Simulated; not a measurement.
## Li2ZrN2 (model structure): what the settings do to the optical spectrum

Settings are changed, step by step, from a base run on Li2ZrN2 (model structure). The cell was made here by substitution or stacking, whether or not such a phase is known.

Main program and level: unnamed code; DFT, PBE, plane-wave PAW, default files, scalar-relativistic, independent-particle optical response without local fields.

### Step 1. The structure

The cell holds 5 atoms: 1 Zr, 2 N and 2 Li. Its edges and angles: a = 5.202 Å, b = 3.003 Å, c = 33.125 Å, α = 90.0°, β = 90.0°, γ = 150.0°. All Na replaced by Li in a single layer of Na2ZrN2. Vacuum lies along c. The height across the vacuum is the one that the program set for its solve, not the one typed.

### Step 2. Relaxation

Spectra hang on bond lengths, so the cell is first brought to its minimum.

This step: DFT, PBE, plane-wave PAW, default files, scalar-relativistic, relaxation.

The input, input.yaml:

```yaml
crystal:
  lattice:
    - [5.20213125, 0.0, 0.0]
    - [-2.60106563, 1.50172594, 0.0]
    - [0.0, 0.0, 21.21167736]
  atoms:
    - { symbol: Zr, position: [0.0, 0.0, 0.5] }
    - { symbol: "N", position: [0.66666667, 0.0, 0.54923224] }
    - { symbol: "N", position: [0.33333333, 0.0, 0.45076776] }
    - { symbol: Li, position: [0.33333333, 0.0, 0.60990181] }
    - { symbol: Li, position: [0.66666667, 0.0, 0.39009819] }
  periodic: [true, true, false]
kpoints:
  mp_grid: { grid: [17, 17, 1] }
scf:
  occupations: { method: fermi_dirac, width: 0.05 }
hamiltonian:
  xc: pbe
  pseudopotentials: { kind: paw }
output:
  forces: true
  stress: true
relax:
  f_tol: 0.02
  max_steps: 50
  cell: {}
```

Launch:

```console
$ dft run input.yaml --threads 4 --pin off --max-ram 8192MiB --backend cpu --events-out ev --progress --plain --runs-dir out
```

Numbers of over 12 decimals in the logs are rounded to 6 here.

The program printed:

```text
[...]
cell:  # Å, volume = 302.0720 Å³
    - [5.620486, 9.356710135242033e-9, 0]
    - [-2.810243, 1.622494, 0]
    - [0, 0, 33.124807]
  atoms:
    - { symbol: Zr, position: [0, 0, 0.320178] }
    - { symbol: N, position: [0.666667, -4.575265835386967e-18, 0.357309] }
    - { symbol: N, position: [0.333333, 4.575264594616048e-18, 0.283047] }
    - { symbol: Li, position: [0.333333, 5.88600010401655e-18, 0.383344] }
    - { symbol: Li, position: [0.666667, -5.886002999148694e-18, 0.257012] }
[key lines of the parts left out:]
SCF converged after 6 iterations
Free energy (F): -5366.413041 eV
Fermi energy:    -1.817502 eV
P = ½ c Tr σ = 0.0042 N/m
```

Elapsed: 23 s, on 4 threads of Intel Xeon Platinum 8375C at 2.90GHz (Ice Lake), shared host; peak memory 0.97 GiB.

With the open boundary the program solves in a cell lengthened to 33.1 Å along the normal; volumes below are of that cell.

Relaxation path:

```tsv
step	energy less that of the first step (eV)	largest force component (eV/Å)	volume (Å³)
1	0.0000	6.1994	258.78
2	-2.3127	1.4517	284.59
3	-2.5636	0.4606	298.61
4	-2.5934	0.0652	297.76
5	-2.5954	0.0391	300.37
6	-2.5956	0.0134	300.31
7*	-2.6385	0.0176	300.31
8	-2.6390	0.0016	301.93
9	-2.6390	0.0005	302.07
10*	-2.6396	0.0004	302.07
```

Relaxation steps marked * repeat the geometry before them on a plane-wave basis chosen anew for their cell, so energy and pressure can jump there.

Forces are held to the 12 operations that the run works with; a distortion that breaks them can't arise in this run.

```tsv
cell as run	before	after	change
a (Å)	5.202	5.620	+8.0 %
b (Å)	3.003	3.245	+8.0 %
```

The atoms that moved most (Å, along periodic axes as changes of fractional coordinates times the final cell, across vacuum about the mean position):

```tsv
atom	dx	dy	dz	length
Li5	0.000	0.000	0.239	0.239
Li4	0.000	0.000	-0.239	0.239
N2	0.000	0.000	0.186	0.186
N3	0.000	0.000	-0.186	0.186
```

Final coordinates:

```xyz
5
Lattice="5.6205 0.0000 0.0000 -2.8102 1.6225 0.0000 0.0000 0.0000 33.1248" Properties=species:S:1:pos:R:3
Zr    0.0000    0.0000   10.6058
N     3.7470    0.0000   11.8358
N     1.8735    0.0000    9.3759
Li    1.8735    0.0000   12.6982
Li    3.7470    0.0000    8.5135
```

The relaxation ends with a largest force component of 4.3e-4 eV/Å.

### Step 3. Spectrum

With the density converged, the vertical transitions are summed over the zone.

This step: DFT, PBE, plane-wave PAW, default files, scalar-relativistic, independent-particle optical response without local fields.

The input, input.yaml:

```yaml
crystal:
  lattice:
    - [5.6204857503, 9.4e-09, 0.0]
    - [-2.8102428778, 1.6224944758, 0.0]
    - [0.0, 0.0, 19.18]
  atoms:
    - { symbol: Zr, position: [0.0, 0.0, 0.5] }
    - { symbol: "N", position: [0.6666666667, 0.0, 0.5641271231] }
    - { symbol: "N", position: [0.3333333333, 0.0, 0.4358728769] }
    - { symbol: Li, position: [0.3333333333, 0.0, 0.6090903812] }
    - { symbol: Li, position: [0.6666666667, 0.0, 0.3909096188] }
kpoints:
  mp_grid: { grid: [16, 16, 1] }
scf:
  occupations: { method: fixed }
hamiltonian:
  xc: pbe
  pseudopotentials: { kind: paw }
output:
  optics:
    e_range: [0, 10]
    de: 0.05
    sigma: 0.1
    nscf_kmesh: { grid: [24, 24, 1] }
    bands: { spectra_wanted_up_to: 10 }
```

The program printed:

```text
[...]
Crystal: 5 atoms, lattice volume = 174.906 Å³
Basis set: ecut = 420 eV, 3473 PW (Γ)
Bands: 19, of which v1, the nominal top of the filled ones, is band 14 counted from 1 (13 counted from 0)
[...]
k-points: 30 of 256
[...]
SCF 1 converged in 10 iterations: F = -5366.413102 eV  dr2 = 3.46e-13
[...]
SCF converged after 10 iterations
Free energy (F): -5366.413102 eV
[...]
Fermi energy:    1.174695 eV
[...]
(head of the table of spectra)
# eps_inf(xx yy zz) = 3.507178 3.507178 3.337045
# eps_inf_bands = all
# eps_inf_summed_bands(xx yy zz) = 3.444014 3.444014 3.251533
# eps_inf_completed(xx yy zz) = 3.507178 3.507178 3.337045
# k_sum = mesh_cells
# eps2_relative_error = 0.0008
# eps_inf_relative_error = 0.0041
# f_sum_n_eff(xx yy zz) = 16.259256 16.259256 15.088533 of n_electrons = 28.000000
# f_sum_n_eff_momentum_only(xx yy zz) = 16.152837 16.152837 15.166171
# n_bands = 41
# n_bands_set_by = photon_energy
# valid_up_to_ev = 14.439257
# evaluated_top_ev = 67.050000
# all_electron_strengths = true
# band_completion = completed
# lanczos_steps = 13
# wanted_up_to_ev = 10.000000
# change_inside_cells = 0.0026 (estimated)
```

Wall time 19 s (4 threads); peak memory 1.3 GiB.

This step gave:

```
static polarisability along x                         : 3.827 Å
onset (0.5 % absorbance, or the direct gap if higher) : 2.285 eV
strongest absorbance peak                             : 7.690 eV
peak absorbance                                       : 22.28 %
least direct gap on the mesh                          : 0.9173 eV
bands summed                                          : 41
spectra valid up to                                   : 14.44 eV
program's estimate of the k-sum error in Im epsilon   : 0.08 %
electrons in the f-sum                                : 16.26
```

The absorbance of the free sheet, E ∥ x or y has structure finer than the step of the table below, so its rows give means over 0.25 eV, whole bins alone (the curve runs from 0 to 10 eV). Peaks (eV: height): 2.750: 15.7, 7.700: 22.3, 8.650: 17.8, 9.500: 12.9.

Table of absorbance of the free sheet, E ∥ x or y by photon energy; means over each step:

```tsv
photon energy (eV)	absorbance of the free sheet, E ∥ x or y (%)
0.50	0
0.75	0.00266
1.00	0.0324
1.25	0.0291
1.50	0.0452
1.75	0.0990
2.00	0.175
2.25	0.582
2.50	6.97
2.75	14.1
3.00	9.70
3.25	9.93
3.50	9.15
3.75	7.16
4.00	6.32
4.25	5.71
4.50	5.28
4.75	5.83
5.00	6.22
5.25	8.18
5.50	7.75
5.75	7.27
6.00	8.65
6.25	8.98
6.50	7.61
6.75	7.42
7.00	10.6
7.25	14.5
7.50	17.8
7.75	21.7
8.00	18.2
8.25	13.6
8.50	15.6
8.75	15.9
9.00	11.1
9.25	10.00
9.50	12.1
9.75	8.49
```

### Step 4. Functional LDA

Another local or semilocal functional on the same cell shows how much of the result is the choice of functional.

This step: DFT, LDA, plane-wave PAW, default files, scalar-relativistic, independent-particle optical response without local fields.

input.yaml, as its differences from that of step 3:

```diff
@@ -16,3 +16,3 @@
 hamiltonian:
-  xc: pbe
+  xc: lda
   pseudopotentials: { kind: paw }
```

The program printed:

```text
[...]
Crystal: 5 atoms, lattice volume = 174.906 Å³
Basis set: ecut = 420 eV, 3473 PW (Γ)
Bands: 19, of which v1, the nominal top of the filled ones, is band 14 counted from 1 (13 counted from 0)
[...]
k-points: 30 of 256
[...]
SCF 1 converged in 10 iterations: F = -5234.295403 eV  dr2 = 1.32e-12
[...]
SCF converged after 10 iterations
Free energy (F): -5234.295403 eV
[...]
Fermi energy:    0.885388 eV
[...]
(head of the table of spectra)
# eps_inf(xx yy zz) = 3.569696 3.569696 3.320393
# eps_inf_bands = all
# eps_inf_summed_bands(xx yy zz) = 3.504437 3.504437 3.232536
# eps_inf_completed(xx yy zz) = 3.569696 3.569696 3.320393
# k_sum = mesh_cells
# eps2_relative_error = 0.0008
# eps_inf_relative_error = 0.0042
# f_sum_n_eff(xx yy zz) = 16.231138 16.231138 15.031546 of n_electrons = 28.000000
# f_sum_n_eff_momentum_only(xx yy zz) = 16.186476 16.186476 15.181629
# n_bands = 40
# n_bands_set_by = photon_energy
# valid_up_to_ev = 14.087643
# evaluated_top_ev = 66.750000
# all_electron_strengths = true
# band_completion = completed
# lanczos_steps = 13
# wanted_up_to_ev = 10.000000
# change_inside_cells = 0.0030 (estimated)
```

Run time: 19 s. Hardware: 4 threads; peak memory 1.3 GiB; 73 s of CPU time.

Numbers from this step:

| Item | Value |
| --- | --- |
| static polarisability along x | 3.922 Å |
| onset (0.5 % absorbance, or the direct gap if higher) | 2.290 eV |
| strongest absorbance peak | 7.658 eV |
| peak absorbance | 22.72 % |
| least direct gap on the mesh | 0.9940 eV |
| bands summed | 40 |
| spectra valid up to | 14.09 eV |
| electrons in the f-sum | 16.23 |

The absorbance of the free sheet has structure finer than the step of the table below, so its rows give means over 0.25 eV, whole bins alone (the curve runs from 0 to 10 eV). Peaks (eV: height): base run 2.750: 15.7, 7.700: 22.3, 8.650: 17.8, 9.500: 12.9; functional LDA 2.700: 16.5, 7.650: 22.7, 8.700: 17.8, 9.500: 12.4.

The runs together. Table of absorbance of the free sheet by photon energy; means over each step:

```tsv
photon energy (eV)	base run (%)	functional LDA (%)
0.50	0	0
0.75	0.00266	2.7e-4
1.00	0.0324	0.0170
1.25	0.0291	0.0244
1.50	0.0452	0.0288
1.75	0.0990	0.0946
2.00	0.175	0.194
2.25	0.582	0.563
2.50	6.97	8.63
2.75	14.1	14.7
3.00	9.70	9.94
3.25	9.93	9.63
3.50	9.15	8.66
3.75	7.16	6.86
4.00	6.32	6.04
4.25	5.71	6.27
4.50	5.28	5.34
4.75	5.83	5.39
5.00	6.22	6.56
5.25	8.18	8.64
5.50	7.75	7.64
5.75	7.27	7.39
6.00	8.65	9.03
6.25	8.98	9.00
6.50	7.61	7.23
6.75	7.42	7.40
7.00	10.6	9.05
7.25	14.5	15.6
7.50	17.8	19.2
7.75	21.7	21.4
8.00	18.2	17.6
8.25	13.6	13.4
8.50	15.6	15.3
8.75	15.9	16.0
9.00	11.1	11.2
9.25	10.00	9.66
9.50	12.1	11.7
9.75	8.49	9.38
```

The static polarisability goes from 3.83 to 3.92 Å, the least direct gap goes from 0.917 to 0.994 eV, the onset goes from 2.28 to 2.29 eV and the strongest peak goes from 7.69 to 7.66 eV, at about the same cost.

### Step 5. Summary of results

* static polarisability along x: 3.83 Å
* onset (0.5 % absorbance, or the direct gap if higher): 2.28 eV
* strongest absorbance peak: 7.69 eV
* peak absorbance: 22.3 %

In words: The static polarisability moves in “functional LDA” (+2 %). The absorbance passes 0.5 % only at 2.28 eV, 1.37 eV above the least direct gap: the lowest transitions are weak or forbidden for this polarisation, or few states take part. Excitons and phonon-assisted transitions are missing, and so are local fields; PBE gaps are as a rule too small, which pulls the onset down and the polarisability up. In the base run ε includes the program's bounded estimate of what the bands above those summed add. In the base run the cell is 19.2 Å high, and the in-plane polarisability is (ε − 1) times that height over 4π; a run in another cell uses its own height.

[Logs are printed without paths, hosts, clocks, repeated set-up lines and the standing remarks that a program may print on its own settings, such as how far it seeks lower states.]

[Hosts, paths, dates, database ids (printed as entryN), source tags and the programs' standing remarks are cut or masked in the printed files.]
